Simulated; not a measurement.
## CdCl2 (model structure) sheet: optical absorption

Wanted: the polarisability per area and the absorbance of a CdCl2 (model structure) sheet. The structure is a model built here, which may or may not match a known phase.

Program: an electronic-structure code. Level of theory: DFT, PBE, plane-wave PAW, default files, scalar-relativistic, independent-particle optical response without local fields. Results are calculated unless marked as measured.

Most raw output is cut from this account.

## Step 1: Set-up

The cell holds 3 atoms: 1 Cd and 2 Cl. Cell: a = 3.925 Å, b = 3.925 Å, c = 29.459 Å, α = 90.0°, β = 90.0°, γ = 90.0°. All Zn replaced by Cd in a single layer of ZnCl2. Vacuum lies along c. The height across the vacuum is the one that the program set for its solve, not the one typed.

## Step 2: Relaxation

Spectra hang on bond lengths, so the cell is first brought to its minimum.

This step: DFT, PBE, plane-wave PAW, default files, scalar-relativistic, relaxation.

input.yaml reads:

```yaml
crystal:
  lattice:
    - [3.92472393, 0.0, 0.0]
    - [0.0, 3.92472393, 0.0]
    - [0.0, 0.0, 18.6675]
  atoms:
    - { symbol: Cd, position: [0.0, 0.0, 0.5] }
    - { symbol: Cl, position: [0.5, 0.0, 0.57578716] }
    - { symbol: Cl, position: [0.0, 0.5, 0.42421284] }
  periodic: [true, true, false]
kpoints:
  mp_grid: { grid: [7, 7, 1] }
scf:
  occupations: { method: fermi_dirac, width: 0.05 }
hamiltonian:
  xc: pbe
  pseudopotentials: { kind: paw }
output:
  forces: true
  stress: true
relax:
  f_tol: 0.02
  max_steps: 50
  cell: {}
```

Command:

```console
dft run input.yaml --threads 4 --pin off --max-ram 8192MiB --backend cpu --events-out ev --progress --plain --runs-dir out
```

Elapsed: 20 s, on 4 threads of AMD EPYC 7R43, shared host; peak memory 0.73 GiB.

With the open boundary the program solves in a cell lengthened to 29.5 Å along the normal; volumes below are of that cell.

Step by step:

```
step  energy less that of the first step (eV)  largest force component (eV/Å)  volume (Å³)
   1                                   0.0000                          0.8314       453.77
   2                                  -0.1132                          0.0461       462.76
   3                                  -0.1183                          0.0110       468.80
   4                                  -0.1241                          0.0499       483.59
   5                                  -0.1248                          0.0261       488.43
   6                                  -0.1250                          0.0009       489.12
  7*                                  -0.1258                          0.0009       489.12
```

Relaxation steps marked * repeat the geometry before them on a plane-wave basis chosen anew for their cell, so energy and pressure can jump there.

Forces are held to the 8 operations that the run works with; a distortion that breaks them can't arise in this run.

```
cell as run  before  after  change
      a (Å)   3.925  4.075  +3.8 %
      b (Å)   3.925  4.075  +3.8 %
```

The atoms that moved most (Å, along periodic axes as changes of fractional coordinates times the final cell, across vacuum about the mean position):

```
atom     dx     dy      dz  length
 Cl3  0.000  0.000  -0.049   0.049
 Cl2  0.000  0.000   0.049   0.049
```

Final coordinates:

```cif
data_structure
_symmetry_space_group_name_H-M 'P 1'
_symmetry_Int_Tables_number 1
_cell_length_a 4.0747
_cell_length_b 4.0747
_cell_length_c 29.4590
_cell_angle_alpha 90.000
_cell_angle_beta 90.000
_cell_angle_gamma 90.000
_cell_volume 489.12
loop_
_atom_site_label
_atom_site_type_symbol
_atom_site_fract_x
_atom_site_fract_y
_atom_site_fract_z
_atom_site_occupancy
Cd1 Cd 0.00000 0.00000 0.31684 1
Cl2 Cl 0.50000 0.00000 0.36652 1
Cl3 Cl 0.00000 0.50000 0.26716 1
```

The relaxation ends with a largest force component of 8.6e-4 eV/Å.

## Step 3: Ground state and bands

First the ground state: is it a metal or has it a gap?

This step: DFT, PBE, plane-wave PAW, default files, scalar-relativistic, ground state.

The cell differs from the one that the last finished run ended in (c 29.459 → 17.930 Å).

input.yaml reads:

```yaml
crystal:
  lattice:
    - [4.0747388429, 0.0, 0.0]
    - [0.0, 4.0747388429, 0.0]
    - [0.0, 0.0, 17.93]
  atoms:
    - { symbol: Cd, position: [0.0, 0.0, 0.5] }
    - { symbol: Cl, position: [0.5, 0.0, 0.5816279707] }
    - { symbol: Cl, position: [0.0, 0.5, 0.4183720293] }
kpoints:
  mp_grid: { grid: [7, 7, 1] }
  band_path:
    path: [[0.5, 0.5, 0.0], [0.0, 0.0, 0.0], [0.0, 0.5, 0.0], [0.5, 0.5, 0.0]]
    npoints: 20
scf:
  occupations: { method: fermi_dirac, width: 0.05 }
  n_extra_bands: 7
hamiltonian:
  xc: pbe
  pseudopotentials: { kind: paw }
output:
  forces: true
  stress: true
  populations: true
  write_bands: true
```

It took 5.5 s on 4 threads; peak memory 0.7 GiB.

Read-outs, printed or worked out from the files:

| Property | Result |
| --- | --- |
| free energy | -10416.6240 eV |
| Fermi energy | -3.113 eV |
| gap by band count | 3.646 eV |
| electrons | 34 |
| symmetry operations | 8 |
| gap on the k-mesh | 3.646 eV |
| gap on the path | 3.646 eV |
| least direct gap on the path | 3.646 eV |

There is a gap, 3.65 eV on the path, so no carriers' term is needed.

Electronic bands along the path, in eV, zero at the Fermi level; v1 is the highest filled band, c1 the lowest empty one:

```
  point     v4     v3     v2     v1    c1    c2    c3    c4
      M  -2.92  -2.92  -2.68  -2.49  4.05  5.07  5.07  7.91
halfway  -3.04  -2.50  -2.27  -2.14  3.13  5.82  5.98  6.20
      Γ  -2.82  -2.16  -1.88  -1.88  1.76  4.13  5.76  5.93
halfway  -2.68  -2.33  -2.15  -1.90  2.42  5.10  5.86  6.32
      X  -2.52  -2.45  -2.36  -1.93  2.86  5.63  6.54  7.21
halfway  -3.24  -2.61  -2.44  -2.25  3.60  5.49  5.76  7.40
      M  -2.92  -2.92  -2.68  -2.49  4.05  5.07  5.07  7.91
```

## Step 4: Spectrum

The spectrum is a sum over vertical transitions between filled and empty bands at the fixed density, so many empty bands are needed.

This step: DFT, PBE, plane-wave PAW, default files, scalar-relativistic, independent-particle optical response without local fields.

input.yaml, the sections that differ from step 3:

```yaml
kpoints:
  mp_grid: { grid: [7, 7, 1] }
scf:
  occupations: { method: fixed }
output:
  optics:
    e_range: [0, 10]
    de: 0.05
    sigma: 0.05
    nscf_kmesh: { grid: [12, 12, 1] }
    bands: { spectra_wanted_up_to: 10 }
# crystal, hamiltonian: as in step 3
```

It took 32 s on 4 threads; peak memory 0.92 GiB; 2 min of CPU time.

Numbers from this step:

| Property | Result |
| --- | --- |
| static polarisability along x | 1.040 Å |
| onset (0.5 % absorbance, or the direct gap if higher) | 3.646 eV |
| strongest absorbance peak | 8.120 eV |
| peak absorbance | 12.52 % |
| least direct gap on the mesh | 3.646 eV |
| bands summed | 37 |
| spectra valid up to | 13.93 eV |
| program's estimate of the k-sum error in Im epsilon | 0.18 % |
| electrons in the f-sum | 11.88 |

The absorbance of the free sheet, E ∥ x or y has structure finer than the step of the table below, so its rows give means over 0.5 eV, whole bins alone (the curve runs from 0 to 10 eV). Peaks (eV: height): 5.40: 7.55, 6.95: 5.17, 8.10: 12.3, 8.65: 9.48.

Absorbance of the free sheet, E ∥ x or y against photon energy; means over each step:

```
photon energy (eV)  absorbance of the free sheet, E ∥ x or y (%)
               3.0                                             0
               3.5                                         0.320
               4.0                                          1.43
               4.5                                          1.71
               5.0                                          2.83
               5.5                                          4.98
               6.0                                          2.69
               6.5                                          2.63
               7.0                                          3.41
               7.5                                          4.24
               8.0                                          9.52
               8.5                                          7.25
               9.0                                          7.27
               9.5                                          6.21
```

The Im polarisability per area, E ∥ x or y has structure finer than the step of the table below, so its rows give means over 0.5 eV, whole bins alone (the curve runs from 0 to 10 eV). Peaks (eV: height): 5.40: 2.38, 6.95: 1.23, 8.10: 2.75, 8.65: 1.91.

The Im polarisability per area, E ∥ x or y by photon energy; means over each step:

```
photon energy (eV)  Im polarisability per area, E ∥ x or y (Å)
               3.0                                           0
               3.5                                       0.138
               4.0                                       0.571
               4.5                                       0.606
               5.0                                       0.914
               5.5                                        1.52
               6.0                                       0.726
               6.5                                       0.654
               7.0                                       0.794
               7.5                                       0.929
               8.0                                        2.08
               8.5                                        1.45
               9.0                                        1.37
               9.5                                        1.10
```

Re polarisability per area, E ∥ x or y against photon energy:

photon energy (eV), Re polarisability per area, E ∥ x or y (Å) and a bar from the least value:
```
      0.0       1.04 #################
      0.5       1.04 #################
      1.0       1.06 ##################
      1.5       1.09 ##################
      2.0       1.13 ###################
      2.5       1.20 #####################
      3.0       1.32 #######################
      3.5       1.64 #############################
      4.0       1.46 ##########################
      4.5       1.60 #############################
      5.0       1.63 #############################
      5.5       0.35 ###
      6.0       0.75 ###########
      6.5       0.87 ##############
      7.0       0.77 ############
      7.5       1.67 ##############################
      8.0       1.43 #########################
      8.5       0.75 ###########
      9.0       0.19 
      9.5       0.46 ######
     10.0       0.61 #########
```

## Step 5: Static response with local fields

A static field by perturbation theory: the induced potential is included, and the Born charges come with it.

This step: DFT, PBE, plane-wave PAW, default files, scalar-relativistic, static field response by perturbation theory with local fields.

input.yaml, the sections that differ from step 4:

```yaml
crystal:
  lattice:
    - [4.0747388429, 0.0, 0.0]
    - [0.0, 4.0747388429, 0.0]
    - [0.0, 0.0, 17.93]
  atoms:
    - { symbol: Cd, position: [0.0, 0.0, 0.5] }
    - { symbol: Cl, position: [0.5, 0.0, 0.5816279707] }
    - { symbol: Cl, position: [0.0, 0.5, 0.4183720293] }
  periodic: [true, true, false]
dielectric: {}
# kpoints, scf, hamiltonian: as in step 4
# output: removed
```

Wall time 76 s (4 threads); peak memory 1.8 GiB.

Numbers from this step:

| Quantity | Value |
| --- | --- |
| static polarisability along x | 0.902 Å |

Polarisability per area with local fields (Å):

```
0.9020 0.0000 0.0000
0.0000 0.9020 0.0000
0.0000 0.0000 0.2915
```

Diagonal elements. Born, by row:

```
atom  Z*xx (e)  Z*yy (e)  Z*zz (e)
 Cd1     2.327     2.327     0.575
 Cl2     -1.75    -0.578    -0.287
 Cl3    -0.578     -1.75    -0.287
```

The principal values of the polarisability per area with local fields are 0.2915, 0.9020 and 0.9020 Å.

## Step 6: What came out

| Property | Result |
| --- | --- |
| gap on the path | 3.65 eV |
| least direct gap on the path | 3.65 eV |
| static polarisability along x | 1.04 Å |
| onset (0.5 % absorbance, or the direct gap if higher) | 3.65 eV |
| strongest absorbance peak | 8.12 eV |
| peak absorbance | 12.5 % |
| static polarisability along x (static response with local fields) | 0.902 Å |

What this shows: At this level (PBE, independent particles) the CdCl2 sheet has a static in-plane polarisability of 1.04 Å (0.90 Å with local fields) and absorbs 0.0 % of green light at normal incidence. The gap on the path is direct, 3.65 eV. In the base run the highest peak of the absorbance is 12.5 % of normally incident light, at 8.12 eV (E ∥ x, up to 10 eV). With local fields and the functional's kernel the static response is 0.902 against 1.04 for independent particles (-13 %). In the base spectrum excitons and phonon-assisted transitions are missing, and so are local fields; PBE gaps are as a rule too small, which pulls the onset down and the polarisability up. In the base run ε includes the program's bounded estimate of what the bands above those summed add. In the base run the cell is 17.9 Å high, and the in-plane polarisability is (ε − 1) times that height over 4π; a run in another cell uses its own height.

[Logs are printed without paths, hosts, clocks, repeated set-up lines and the standing remarks that a program may print on its own settings, such as how far it seeks lower states.]

[Hosts, paths, dates, database ids (printed as entryN), source tags and the programs' standing remarks are cut or masked in the printed files.]
